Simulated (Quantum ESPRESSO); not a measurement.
## C (Diamond): electronic free energy of the static lattice less the lowest against volume, fitted and tested on a withheld row

System: C (Diamond), 2 C in the cell, space group Fd-3m. From the study “C (Diamond): from strain to phonon shift”.

Method: DFT PBE, scalar-relativistic, plane waves, PseudoDojo norm-conserving pseudopotentials (Quantum ESPRESSO 7.5). Settings shared by all rows: cutoff 90 Ry, 12×12×12 k-mesh, fixed occupations, SCF threshold 1.00e-12 Ry.

Each row is one run; the cell is scaled evenly and the fractional positions agree within 0.0002.

The table, with one value held back (times on 4 MPI ranks of Arm Neoverse V2, shared host):

| volume (Å³/atom) | electronic free energy of the static lattice less the lowest (meV/atom) | time |
| --- | --- | --- |
| 5.3565 | 30.53 | 1.9 s |
| 5.5275 | 7.28 | 2 s |
| 5.6985 | 0.00 | 2.1 s |
| 5.8694 | ? | 2.1 s |
| 6.0404 | 25.22 | 2.1 s |

Fit the rows given and predict the electronic free energy of the static lattice less the lowest at volume = 5.8694 Å³/atom.

**Law.** Energy against volume follows the Birch–Murnaghan form, which is a polynomial in the Eulerian strain: second order (which fixes B′ at 4), a parabola in t = (V/5.6985)^(−2/3) − 1. In symbols, E = c0 + c1 t + c2 t², with electronic free energy of the static lattice less the lowest in meV/atom.

**Fit.** Least squares on 4 rows gives c0 = 0.031873, c1 = -3.0524 and c2 = 17267.7.

```
volume (Å³/atom)         t  computed     fit  computed − fit
          5.3565  0.042125     30.53  30.544          -0.014
          5.5275  0.020519      7.28   7.240           0.040
          5.6985         0      0.00   0.032          -0.032
          6.0404   -0.0381     25.22  25.214           0.006
```

The slope vanishes at t = 8.84e-5, so the minimum lies at V = 5.6985 × (1 + t)^(−3/2) = 5.698 Å³/atom. There B = V d²E/dV² = (4/9)(1 + t)² (d²E/dt²) / V = 432 GPa.

**Prediction.** At volume = 5.8694 Å³/atom, t = -0.019507, so the law predicts 6.662 meV/atom. The computed value is 6.59 meV/atom, 0.072 below the prediction. The row lies between fitted rows, so this is an interpolation.

[Host names and launcher messages were left out of these logs when they were recorded.]

[Logs are printed without paths, hosts, clocks, repeated set-up lines and the standing remarks that a program may print on its own settings, such as how far it seeks lower states.]

[Hosts, paths, dates, database ids (printed as entryN), source tags and the programs' standing remarks are cut or masked in the printed files.]
